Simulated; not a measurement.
## P_Ga in GaN (P6_3mc), charge 0

Aim: the structure, spin and electronic states of P_Ga in GaN (P6_3mc) with charge 0. The model is a cell of 72 host atoms with 1 Ga taken out and 1 P put in.

Method: plane-wave PAW DFT, r2SCAN; relaxation and single points of a defect supercell.

**1. Set-up**

The cell holds 72 atoms: 35 Ga, 36 N and 1 P. Its edges and angles: a = 9.550 Å, b = 9.550 Å, c = 10.368 Å, α = 90.0°, β = 90.0°, γ = 120.0°. It derives from GaN (space group P6_3mc). Nearest the centre at fractional (0.444, 0.556, 0.500): P34 at 0.00 Å, N11 at 1.95 Å, N43 at 1.95 Å, N35 at 1.95 Å, N40 at 1.95 Å, Ga9 at 3.18 Å, Ga13 at 3.18 Å, Ga41 at 3.18 Å.

As a file:

```xyz
72
Lattice="9.5498 0.0000 0.0000 -4.7749 8.2704 0.0000 0.0000 0.0000 10.3677" Properties=species:S:1:pos:R:3 pbc="T T T"
Ga    1.5916    0.9189    2.5873
Ga    0.0000    1.8379    5.1792
N     1.5916    0.9189    4.5405
N     0.0000    1.8379    1.9486
Ga    1.5916    0.9189    7.7711
Ga    0.0000    1.8379   10.3630
N     1.5916    0.9189    9.7243
N     0.0000    1.8379    7.1324
Ga    0.0000    3.6757    2.5873
Ga   -1.5916    4.5947    5.1792
N     0.0000    3.6757    4.5405
N    -1.5916    4.5947    1.9486
Ga    0.0000    3.6757    7.7711
Ga   -1.5916    4.5947   10.3630
N     0.0000    3.6757    9.7243
N    -1.5916    4.5947    7.1324
Ga   -1.5916    6.4325    2.5873
Ga   -3.1833    7.3515    5.1792
N    -1.5916    6.4325    4.5405
N    -3.1833    7.3515    1.9486
Ga   -1.5916    6.4325    7.7711
Ga   -3.1833    7.3515   10.3630
N    -1.5916    6.4325    9.7243
N    -3.1833    7.3515    7.1324
Ga    4.7749    0.9189    2.5873
Ga    3.1833    1.8379    5.1792
N     4.7749    0.9189    4.5405
N     3.1833    1.8379    1.9486
Ga    4.7749    0.9189    7.7711
Ga    3.1833    1.8379   10.3630
N     4.7749    0.9189    9.7243
N     3.1833    1.8379    7.1324
Ga    3.1833    3.6757    2.5873
P     1.5916    4.5947    5.1792
N     3.1833    3.6757    4.5405
N     1.5916    4.5947    1.9486
Ga    3.1833    3.6757    7.7711
Ga    1.5916    4.5947   10.3630
N     3.1833    3.6757    9.7243
N     1.5916    4.5947    7.1324
Ga    1.5916    6.4325    2.5873
Ga    0.0000    7.3515    5.1792
N     1.5916    6.4325    4.5405
N     0.0000    7.3515    1.9486
Ga    1.5916    6.4325    7.7711
Ga    0.0000    7.3515   10.3630
N     1.5916    6.4325    9.7243
N     0.0000    7.3515    7.1324
Ga    7.9582    0.9189    2.5873
Ga    6.3665    1.8379    5.1792
N     7.9582    0.9189    4.5405
N     6.3665    1.8379    1.9486
Ga    7.9582    0.9189    7.7711
Ga    6.3665    1.8379   10.3630
N     7.9582    0.9189    9.7243
N     6.3665    1.8379    7.1324
Ga    6.3665    3.6757    2.5873
Ga    4.7749    4.5947    5.1792
N     6.3665    3.6757    4.5405
N     4.7749    4.5947    1.9486
Ga    6.3665    3.6757    7.7711
Ga    4.7749    4.5947   10.3630
N     6.3665    3.6757    9.7243
N     4.7749    4.5947    7.1324
Ga    4.7749    6.4325    2.5873
Ga    3.1833    7.3515    5.1792
N     4.7749    6.4325    4.5405
N     3.1833    7.3515    1.9486
Ga    4.7749    6.4325    7.7711
Ga    3.1833    7.3515   10.3630
N     4.7749    6.4325    9.7243
N     3.1833    7.3515    7.1324
```

The host's dielectric constants go in as inputs: (5.83, 5.83, 6.02) for the electrons alone, (10.10, 10.10, 11.19) with the ions, computed on the host (DFPT, PBEsol, on the r2SCAN cell), and a cell off the functional's own equilibrium shifts the ionic part.

The cell's shortest repeat is 9.5 Å.

**2. Geometry, r2SCAN**

Random displacements of about 0.05 Å break the site symmetry at the start, so that the relaxation can reach a distorted minimum if there is one. Forces are taken at one point at (¼, ¼, ¼).

q0.relax/input.yaml reads:

```yaml
crystal:
  lattice:
    - [9.54981763, 0.0, 0.0]
    - [-4.77490882, 8.27038467, 0.0]
    - [0.0, 0.0, 10.36766323]
  atoms:
    - { symbol: Ga, position: [0.22222222, 0.11111111, 0.24955312] }
    - { symbol: Ga, position: [0.11111111, 0.22222222, 0.49955312] }
    - { symbol: "N", position: [0.22222222, 0.11111111, 0.43794688] }
    - { symbol: "N", position: [0.11111111, 0.22222222, 0.18794688] }
    - { symbol: Ga, position: [0.22222222, 0.11111111, 0.74955312] }
    - { symbol: Ga, position: [0.11111111, 0.22222222, 0.99955312] }
    - { symbol: "N", position: [0.22222222, 0.11111111, 0.93794688] }
    - { symbol: "N", position: [0.11111111, 0.22222222, 0.68794688] }
    - { symbol: Ga, position: [0.22222222, 0.44444444, 0.24955312] }
    - { symbol: Ga, position: [0.11111111, 0.55555556, 0.49955312] }
    - { symbol: "N", position: [0.22222222, 0.44444444, 0.43794688] }
    - { symbol: "N", position: [0.11111111, 0.55555556, 0.18794688] }
    - { symbol: Ga, position: [0.22222222, 0.44444444, 0.74955312] }
    - { symbol: Ga, position: [0.11111111, 0.55555556, 0.99955312] }
    - { symbol: "N", position: [0.22222222, 0.44444444, 0.93794688] }
    - { symbol: "N", position: [0.11111111, 0.55555556, 0.68794688] }
    - { symbol: Ga, position: [0.22222222, 0.77777778, 0.24955312] }
    - { symbol: Ga, position: [0.11111111, 0.88888889, 0.49955312] }
    - { symbol: "N", position: [0.22222222, 0.77777778, 0.43794688] }
    - { symbol: "N", position: [0.11111111, 0.88888889, 0.18794688] }
    - { symbol: Ga, position: [0.22222222, 0.77777778, 0.74955312] }
    - { symbol: Ga, position: [0.11111111, 0.88888889, 0.99955312] }
    - { symbol: "N", position: [0.22222222, 0.77777778, 0.93794688] }
    - { symbol: "N", position: [0.11111111, 0.88888889, 0.68794688] }
    - { symbol: Ga, position: [0.55555556, 0.11111111, 0.24955312] }
    - { symbol: Ga, position: [0.44444444, 0.22222222, 0.49955312] }
    - { symbol: "N", position: [0.55555556, 0.11111111, 0.43794688] }
    - { symbol: "N", position: [0.44444444, 0.22222222, 0.18794688] }
    - { symbol: Ga, position: [0.55555556, 0.11111111, 0.74955312] }
    - { symbol: Ga, position: [0.44444444, 0.22222222, 0.99955312] }
    - { symbol: "N", position: [0.55555556, 0.11111111, 0.93794688] }
    - { symbol: "N", position: [0.44444444, 0.22222222, 0.68794688] }
    - { symbol: Ga, position: [0.55555556, 0.44444444, 0.24955312] }
    - { symbol: P, position: [0.44444444, 0.55555556, 0.49955312] }
    - { symbol: "N", position: [0.55555556, 0.44444444, 0.43794688] }
    - { symbol: "N", position: [0.44444444, 0.55555556, 0.18794688] }
    - { symbol: Ga, position: [0.55555556, 0.44444444, 0.74955312] }
    - { symbol: Ga, position: [0.44444444, 0.55555556, 0.99955312] }
    - { symbol: "N", position: [0.55555556, 0.44444444, 0.93794688] }
    - { symbol: "N", position: [0.44444444, 0.55555556, 0.68794688] }
    - { symbol: Ga, position: [0.55555556, 0.77777778, 0.24955312] }
    - { symbol: Ga, position: [0.44444444, 0.88888889, 0.49955312] }
    - { symbol: "N", position: [0.55555556, 0.77777778, 0.43794688] }
    - { symbol: "N", position: [0.44444444, 0.88888889, 0.18794688] }
    - { symbol: Ga, position: [0.55555556, 0.77777778, 0.74955312] }
    - { symbol: Ga, position: [0.44444444, 0.88888889, 0.99955312] }
    - { symbol: "N", position: [0.55555556, 0.77777778, 0.93794688] }
    - { symbol: "N", position: [0.44444444, 0.88888889, 0.68794688] }
    - { symbol: Ga, position: [0.88888889, 0.11111111, 0.24955312] }
    - { symbol: Ga, position: [0.77777778, 0.22222222, 0.49955312] }
    - { symbol: "N", position: [0.88888889, 0.11111111, 0.43794688] }
    - { symbol: "N", position: [0.77777778, 0.22222222, 0.18794688] }
    - { symbol: Ga, position: [0.88888889, 0.11111111, 0.74955312] }
    - { symbol: Ga, position: [0.77777778, 0.22222222, 0.99955312] }
    - { symbol: "N", position: [0.88888889, 0.11111111, 0.93794688] }
    - { symbol: "N", position: [0.77777778, 0.22222222, 0.68794688] }
    - { symbol: Ga, position: [0.88888889, 0.44444444, 0.24955312] }
    - { symbol: Ga, position: [0.77777778, 0.55555556, 0.49955312] }
    - { symbol: "N", position: [0.88888889, 0.44444444, 0.43794688] }
    - { symbol: "N", position: [0.77777778, 0.55555556, 0.18794688] }
    - { symbol: Ga, position: [0.88888889, 0.44444444, 0.74955312] }
    - { symbol: Ga, position: [0.77777778, 0.55555556, 0.99955312] }
    - { symbol: "N", position: [0.88888889, 0.44444444, 0.93794688] }
    - { symbol: "N", position: [0.77777778, 0.55555556, 0.68794688] }
    - { symbol: Ga, position: [0.88888889, 0.77777778, 0.24955312] }
    - { symbol: Ga, position: [0.77777778, 0.88888889, 0.49955312] }
    - { symbol: "N", position: [0.88888889, 0.77777778, 0.43794688] }
    - { symbol: "N", position: [0.77777778, 0.88888889, 0.18794688] }
    - { symbol: Ga, position: [0.88888889, 0.77777778, 0.74955312] }
    - { symbol: Ga, position: [0.77777778, 0.88888889, 0.99955312] }
    - { symbol: "N", position: [0.88888889, 0.77777778, 0.93794688] }
    - { symbol: "N", position: [0.77777778, 0.88888889, 0.68794688] }
  host:
    repeats: [3, 3, 2]
    atoms:
      - { symbol: Ga, position: [0.66666667, 0.33333333, 0.49910624] }
      - { symbol: Ga, position: [0.33333333, 0.66666667, 0.99910624] }
      - { symbol: "N", position: [0.66666667, 0.33333333, 0.87589376] }
      - { symbol: "N", position: [0.33333333, 0.66666667, 0.37589376] }
basis:
  ecutwfc: 500
  xc_grid: 2
hamiltonian:
  xc: r2scan
  pseudopotentials: { kind: paw, paw: { folder: soft_1 } }
kpoints:
  mp_grid: { grid: [1, 1, 1], shift: [0.25, 0.25, 0.25] }
scf:
  occupations: { method: fixed }
  max_iter: 80
output:
  forces: true
  charged_corrections:
    epsilon: [5.83, 5.83, 6.02]
    static_epsilon: [10.1, 10.1, 11.19]
    defect_position: [0.444444, 0.555556, 0.499553]
relax:
  f_tol: 0.02
  max_steps: 80
  random_displacement: { amplitude: 0.05, seed: 3167 }
checkpoint:
  write: "../q0.relax.run"
  compress: false
  write_wavefunctions: true
  write_every: 100000
```

Launch:

```bash
dft run input.yaml --threads 8 --pin off --max-ram 15073MiB --backend cpu --events-out ev --progress --plain --runs-dir out
```

Numbers of over 12 decimals in the logs are rounded to 6 here.

The program printed:

```text
[... repeated set-up lines and file paths are left out, and long positions are rounded to six places ...]
Engine: dft, aarch64-unknown-linux-gnu
Pseudopotentials: kind: paw
Pseudopotential: Ga, paw, valence charge 13, recommended cutoff 500 eV (meta_gga), soft_1/Ga.paw
Pseudopotential: N, paw, valence charge 5, recommended cutoff 500 eV (meta_gga), soft_1/N.paw
Pseudopotential: P, paw, valence charge 5, recommended cutoff 500 eV (meta_gga), soft_1/P.paw
Functional definition: r2SCAN
  parameter k0 = 0.174
  parameter k1 = 0.065
  parameter a1 = 4.9479
  exchange = r2scan_x(k0 = k0, k1 = k1, a1 = a1)
  correlation = r2scan_c
Crystal: 72 atoms, lattice volume = 818.845 Å³
Basis set: ecut = 500 eV, 20899 PW (Γ), exchange–correlation on 144×144×160 points (8 copies of the dense FFT grid, shifted against one another)
Bands: 392, of which v1, the nominal top of the filled ones, is band 320 counted from 1 (319 counted from 0)
Symmetry: 1 space group operations
k-points: 1
Non-local potential: Ga, projectors of the file, l = 0: 2, l = 1: 2, l = 2: 3, l = 3: 1
Non-local potential: N, projectors of the file, l = 0: 2, l = 1: 2, l = 2: 1
Non-local potential: P, projectors of the file, l = 0: 2, l = 1: 2, l = 2: 1
PAW form: soft (Blöchl's): semilocal exchange-correlation on the pseudo side does not see the compensation charge
PAW frozen core: Ga, regenerated for the run's functional (the file was generated under x = pbe(κ = 0.804, μ = 0.219515), c = pbe(β = 0.066725))
PAW frozen core: N, regenerated for the run's functional (the file was generated under x = pbe(κ = 0.804, μ = 0.219515), c = pbe(β = 0.066725))
PAW frozen core: P, regenerated for the run's functional (the file was generated under x = pbe(κ = 0.804, μ = 0.219515), c = pbe(β = 0.066725))
PAW one-centre angular grid: Ga, 590 points (default); XC on 160 Gauss nodes
PAW one-centre angular grid: N, 302 points (default); XC on 160 Gauss nodes
PAW one-centre angular grid: P, 302 points (default); XC on 160 Gauss nodes
Initial density: superposition of atomic densities (chi_scale 0.1, normalization cell, long waves kept (reshape's long-wave potential 0.19 eV rms))
Initial wavefunctions: pseudopotential atomic-orbital guess
Functional: x = r2scan, c = r2scan; τ floored in thin density (d = 2e-4 eV/Å³)
SCF iter   1: F=—  HF=-147333.185419 eV  |F-HF|=—  |Δ(HF+E_count)|=         —  Δρ=1.17e-1  dr2=1.03e2  dr2_τ=1.04e1  ethr=3.10e-3  ⟨swp⟩=5.0  Hψ=1038  notcnv=0  defer=70
preconditioner: auto → Resta (q_TF=auto, 2.619 Å⁻¹)  ε∞=4.4  [insulator: Δε(μ)=0.610 eV  Ē_g=17.838 eV  n_scr=236 (ndim 8)  ℏωp=32.8 eV  f_vac=0.000  ε∞_Penn≈4.4]
SCF iter   2: F=—  HF=-147312.644949 eV  |F-HF|=—  |Δ(HF+E_count)|=    2.05e1  Δρ=5.24e-2  dr2=1.28e1  dr2_τ=1.56e0  ethr=3.10e-3  ⟨swp⟩=3.0  Hψ=758  notcnv=0  defer=70
SCF iter   3: F=—  HF=-147313.710394 eV  |F-HF|=—  |Δ(HF+E_count)|=    1.07e0  Δρ=2.13e-2  dr2=2.76e0  dr2_τ=2.21e-1  ethr=2.00e-3  ⟨swp⟩=2.0  Hψ=543  notcnv=0  defer=68
SCF iter   4: F=—  HF=-147313.606408 eV  |F-HF|=—  |Δ(HF+E_count)|=   1.04e-1  Δρ=6.77e-3  dr2=4.29e-1  dr2_τ=8.18e-2  ethr=4.32e-4  ⟨swp⟩=3.0  Hψ=652  notcnv=0  defer=70
SCF iter   5: F=—  HF=-147313.577841 eV  |F-HF|=—  |Δ(HF+E_count)|=   2.86e-2  Δρ=2.69e-3  dr2=3.80e-2  dr2_τ=2.18e-3  ethr=6.70e-5  ⟨swp⟩=3.0  Hψ=752  notcnv=0  defer=70
SCF iter   6: F=—  HF=-147313.598040 eV  |F-HF|=—  |Δ(HF+E_count)|=   2.02e-2  Δρ=1.01e-3  dr2=9.67e-3  dr2_τ=1.06e-3  ethr=5.94e-6  ⟨swp⟩=3.0  Hψ=650  notcnv=0  defer=70
SCF iter   7: F=—  HF=-147313.596803 eV  |F-HF|=—  |Δ(HF+E_count)|=   1.24e-3  Δρ=2.19e-4  dr2=4.12e-4  dr2_τ=4.35e-5  ethr=1.51e-6  ⟨swp⟩=3.0  Hψ=651  notcnv=0  defer=70
SCF iter   8: F=—  HF=-147313.596961 eV  |F-HF|=—  |Δ(HF+E_count)|=   1.58e-4  Δρ=7.48e-5  dr2=3.88e-5  dr2_τ=4.25e-6  ethr=6.44e-8  ⟨swp⟩=3.0  Hψ=676  notcnv=0  defer=70
SCF iter   9: F=—  HF=-147313.596986 eV  |F-HF|=—  |Δ(HF+E_count)|=   2.55e-5  Δρ=4.43e-5  dr2=1.64e-5  dr2_τ=2.11e-6  ethr=1.56e-9  ⟨swp⟩=5.0  Hψ=1321  notcnv=0
SCF iter  10: F=-147313.596983 eV  HF=-147313.596984 eV  |F-HF|=1.26e-6  |Δ(HF+E_count)|=   1.93e-6  Δρ=1.60e-5  dr2=1.94e-6  dr2_τ=3.16e-7  ethr=1.56e-9  ⟨swp⟩=5.0  Hψ=1321  notcnv=0
SCF 1 converged in 10 iterations: F = -147313.596983 eV  dr2 = 1.94e-6
  greatest PAW one-centre occupation: 0.994 electrons in one spin orbital (limit 2), on the Ga atom at site 37 (counted from 0), in its partial waves of l = 2
relax step   1: F+E_penalty+E_count = -147313.59698306 eV  Δ(F+E_penalty+E_count) = +0.000e0 eV  max|allowed force component| = 1.538e0 eV/Å  Δτ_max = 0.0000 Å  (10 SCF iters, dr2 threshold 1.00e-5 eV, accepted)
[...]
relax step   2: F+E_penalty+E_count = -147314.90390646 eV  Δ(F+E_penalty+E_count) = -1.307e0 eV  max|allowed force component| = 9.741e-1 eV/Å  Δτ_max = 0.0667 Å  (6 SCF iters, dr2 threshold 1.00e-4 eV, accepted)
relax step   3: F+E_penalty+E_count = -147315.58875703 eV  Δ(F+E_penalty+E_count) = -6.849e-1 eV  max|allowed force component| = 4.288e-1 eV/Å  Δτ_max = 0.2000 Å  (7 SCF iters, dr2 threshold 5.93e-5 eV, accepted)
[...]
relax step   7: F+E_penalty+E_count = -147315.83394941 eV  Δ(F+E_penalty+E_count) = -9.556e-2 eV  max|allowed force component| = 7.547e-1 eV/Å  Δτ_max = 0.0609 Å  (5 SCF iters, dr2 threshold 1.00e-4 eV, accepted)
relax step   8: F+E_penalty+E_count = -147315.98685494 eV  Δ(F+E_penalty+E_count) = -1.529e-1 eV  max|allowed force component| = 1.480e0 eV/Å  Δτ_max = 0.1956 Å  (6 SCF iters, dr2 threshold 1.00e-4 eV, accepted)
relax step   9: F+E_penalty+E_count = -147316.16496035 eV  Δ(F+E_penalty+E_count) = -1.781e-1 eV  max|allowed force component| = 8.637e-1 eV/Å  Δτ_max = 0.1017 Å  (5 SCF iters, dr2 threshold 1.00e-4 eV, accepted)
relax step  10: F+E_penalty+E_count = -147316.42067483 eV  Δ(F+E_penalty+E_count) = -2.557e-1 eV  max|allowed force component| = 4.365e-1 eV/Å  Δτ_max = 0.1962 Å  (6 SCF iters, dr2 threshold 1.00e-4 eV, accepted)
relax step  11: F+E_penalty+E_count = -147316.47294956 eV  Δ(F+E_penalty+E_count) = -5.227e-2 eV  max|allowed force component| = 3.973e-1 eV/Å  Δτ_max = 0.0967 Å  (6 SCF iters, dr2 threshold 4.87e-5 eV, accepted)
relax step  12: F+E_penalty+E_count = -147316.51475885 eV  Δ(F+E_penalty+E_count) = -4.181e-2 eV  max|allowed force component| = 1.628e-1 eV/Å  Δτ_max = 0.0386 Å  (5 SCF iters, dr2 threshold 4.03e-5 eV, accepted)
relax step  13: F+E_penalty+E_count = -147316.51855833 eV  Δ(F+E_penalty+E_count) = -3.799e-3 eV  max|allowed force component| = 3.469e-2 eV/Å  Δτ_max = 0.0125 Å  (5 SCF iters, dr2 threshold 4.45e-6 eV, accepted)
relax step  14: F+E_penalty+E_count = -147316.51444148 eV  Δ(F+E_penalty+E_count) = +4.117e-3 eV  max|allowed force component| = 7.279e-2 eV/Å  Δτ_max = 0.0117 Å  (7 SCF iters, rejected (line search))
[...]
relax step  15: F+E_penalty+E_count = -147316.51890413 eV  Δ(F+E_penalty+E_count) = -3.458e-4 eV  max|allowed force component| = 4.698e-3 eV/Å  Δτ_max = 0.0028 Å  (7 SCF iters, accepted)
NSCF: frozen V_eff on 1 k-points
the band table was solved once a step of the walk had ended and its energy, with any forces and stress, was formed, with the checks that follow a solve (1507 applications of the Hamiltonian). They found nothing against the state; [...]
iter 1 solved again at ethr=6.76e-12 eV; its pass at ethr=3.10e-3 eV (dr2=4.33e-8 eV) is discarded
SCF iter   1: F=—  HF=-147316.518904 eV  |F-HF|=—  |Δ(HF+E_count)|=         —  Δρ=2.57e-6  dr2=4.21e-8  dr2_τ=5.63e-9  ethr=6.76e-12  ⟨swp⟩=1.0  Hψ=1088  notcnv=0
SCF iter   2: F=-147316.518904 eV  HF=-147316.518904 eV  |F-HF|=1.72e-9  |Δ(HF+E_count)|=   1.73e-8  Δρ=8.16e-7  dr2=3.29e-9  dr2_τ=8.83e-10  ethr=6.58e-12  ⟨swp⟩=4.0  Hψ=1178  notcnv=0
SCF 16 converged in 2 iterations: F = -147316.518904 eV  dr2 = 3.29e-9
NSCF: frozen V_eff on 1 k-points
the band table was solved once a step of the walk had ended and its energy, with any forces and stress, was formed, with the checks that follow a solve (1111 applications of the Hamiltonian). They found nothing against the state; [...]
SCF converged after 2 iterations
Free energy (F): -147316.518904 eV
Harris-Foulkes:  -147316.518904 eV  (|F-HF|=1.72e-9)
Internal energy: -147316.518904 eV  (E = F + TS)
E sigma→0 (E₀):  -147316.518904 eV
Fermi energy:    10.932257 eV
--- Per-component energies (eV) ---
  E_band       = -528.667184
  E_kinetic    = 8619.650337
  E_local      = -50768.818487  (includes V_loc(G=0)·N_el)
  E_nonlocal   = -1789.496204
  E_hartree    = 32020.949343
  E_xc         = -4183.830539
  E_vxc        = -5052.619474  (∫ρ·V_xc dr)
  E_paw        = -75646.418662  (= ΣΔE_a)
  E_vpaw       = -15854.531237  (= ΣTr[D̂ρ^β])
  E_aug_tail   = 0.000906  (compensation charges beyond the density's cutoff)
  E_vtau       = 275.246720  (kinetic-family band-sum trace: ∫τ·v_τ [+ j·A + Jᵃ·Aᵃ] dr)
  E_ewald      = -55544.543136
  E_core_change = -24.012462  (= ΣΔE_core)
  E_smearing   = -0.000000  (= −TS)
  E_closure    = 0.000000  (closes the sum)
  Σ components = -147316.518904   (vs F -147316.518904, Δ=0.00e0)
--- Forces (eV/Å), atoms counted from 1 ---
  atom   1  Ga    -0.00078960     0.00016226     0.00009255
  atom   2  Ga     0.00051402    -0.00196144    -0.00161340
  [... 6 atoms left out ...]
  atom   9  Ga    -0.00288118    -0.00150756     0.00183529
  [... 1 atom left out ...]
  atom  11  N      0.00336302     0.00226798    -0.00007370
  [... 1 atom left out ...]
  atom  13  Ga     0.00370117     0.00203810     0.00285975
  [... 19 atoms left out ...]
  atom  33  Ga     0.00215134    -0.00110630     0.00062701
  atom  34  P     -0.00344092    -0.00190341    -0.00266538
  atom  35  N      0.00057375    -0.00250767     0.00009778
  [... 4 atoms left out ...]
  atom  40  N      0.00043640     0.00263213    -0.00193934
  atom  41  Ga     0.00017188     0.00282213     0.00037579
  [... 1 atom left out ...]
  atom  43  N     -0.00162590     0.00197751     0.00057853
  [... 1 atom left out ...]
  atom  45  Ga    -0.00261542    -0.00420882     0.00475409
  [... 27 atoms left out ...]
  max |Σ_I F_I| component: 4.34e-3 eV/Å
--- Band table (eV) ---
  k-point 0: bands = ["-7.9784", "-7.1567", "-7.0089", "-6.9139", [... 384 left out ...] "18.6101", "18.6726", "18.7052", "18.7545"]
--- Relaxed structure (15 steps of the walk, 14 accepted, 0 SCFs on fresh bases) ---
  F+E_penalty+E_count = -147316.51890413 eV   max|allowed force component| = 4.698e-3 eV/Å
  atoms:
    - { symbol: Ga, position: [0.221461, 0.110307, 0.249090] }
    - { symbol: Ga, position: [0.113924, 0.224778, 0.498669] }
    [... 6 atoms left out ...]
    - { symbol: Ga, position: [0.226865, 0.446985, 0.236438] }
    [... 1 atom left out ...]
    - { symbol: N, position: [0.242592, 0.455681, 0.428454] }
    [... 1 atom left out ...]
    - { symbol: Ga, position: [0.218968, 0.443092, 0.756341] }
    [... 19 atoms left out ...]
    - { symbol: Ga, position: [0.553103, 0.446802, 0.236693] }
    - { symbol: P, position: [0.443634, 0.555746, 0.492617] }
    - { symbol: N, position: [0.544818, 0.455118, 0.428664] }
    [... 4 atoms left out ...]
    - { symbol: N, position: [0.444391, 0.555647, 0.766175] }
    - { symbol: Ga, position: [0.552834, 0.772900, 0.236621] }
    [... 1 atom left out ...]
    - { symbol: N, position: [0.543938, 0.756892, 0.428754] }
    [... 1 atom left out ...]
    - { symbol: Ga, position: [0.556885, 0.781097, 0.756391] }
    [... 27 atoms left out ...]
```

The job ended after 3.2 min (8 threads of Arm Neoverse V2, shared host; peak memory 2.8 GiB; 25 min of CPU time).

[end of part 1 of 2]

[Logs are printed without paths, hosts, clocks, repeated set-up lines and the standing remarks that a program may print on its own settings, such as how far it seeks lower states.]

[Hosts, paths, dates, database ids (printed as entryN), source tags and the programs' standing remarks are cut or masked in the printed files.]

[A defect's name tells the site on which it was built; relaxed atoms can leave that site.]

[For some hosts the program warned that the k-mesh of the response run may be too coarse for force constants and the static dielectric constant; such warnings are not shown here.]
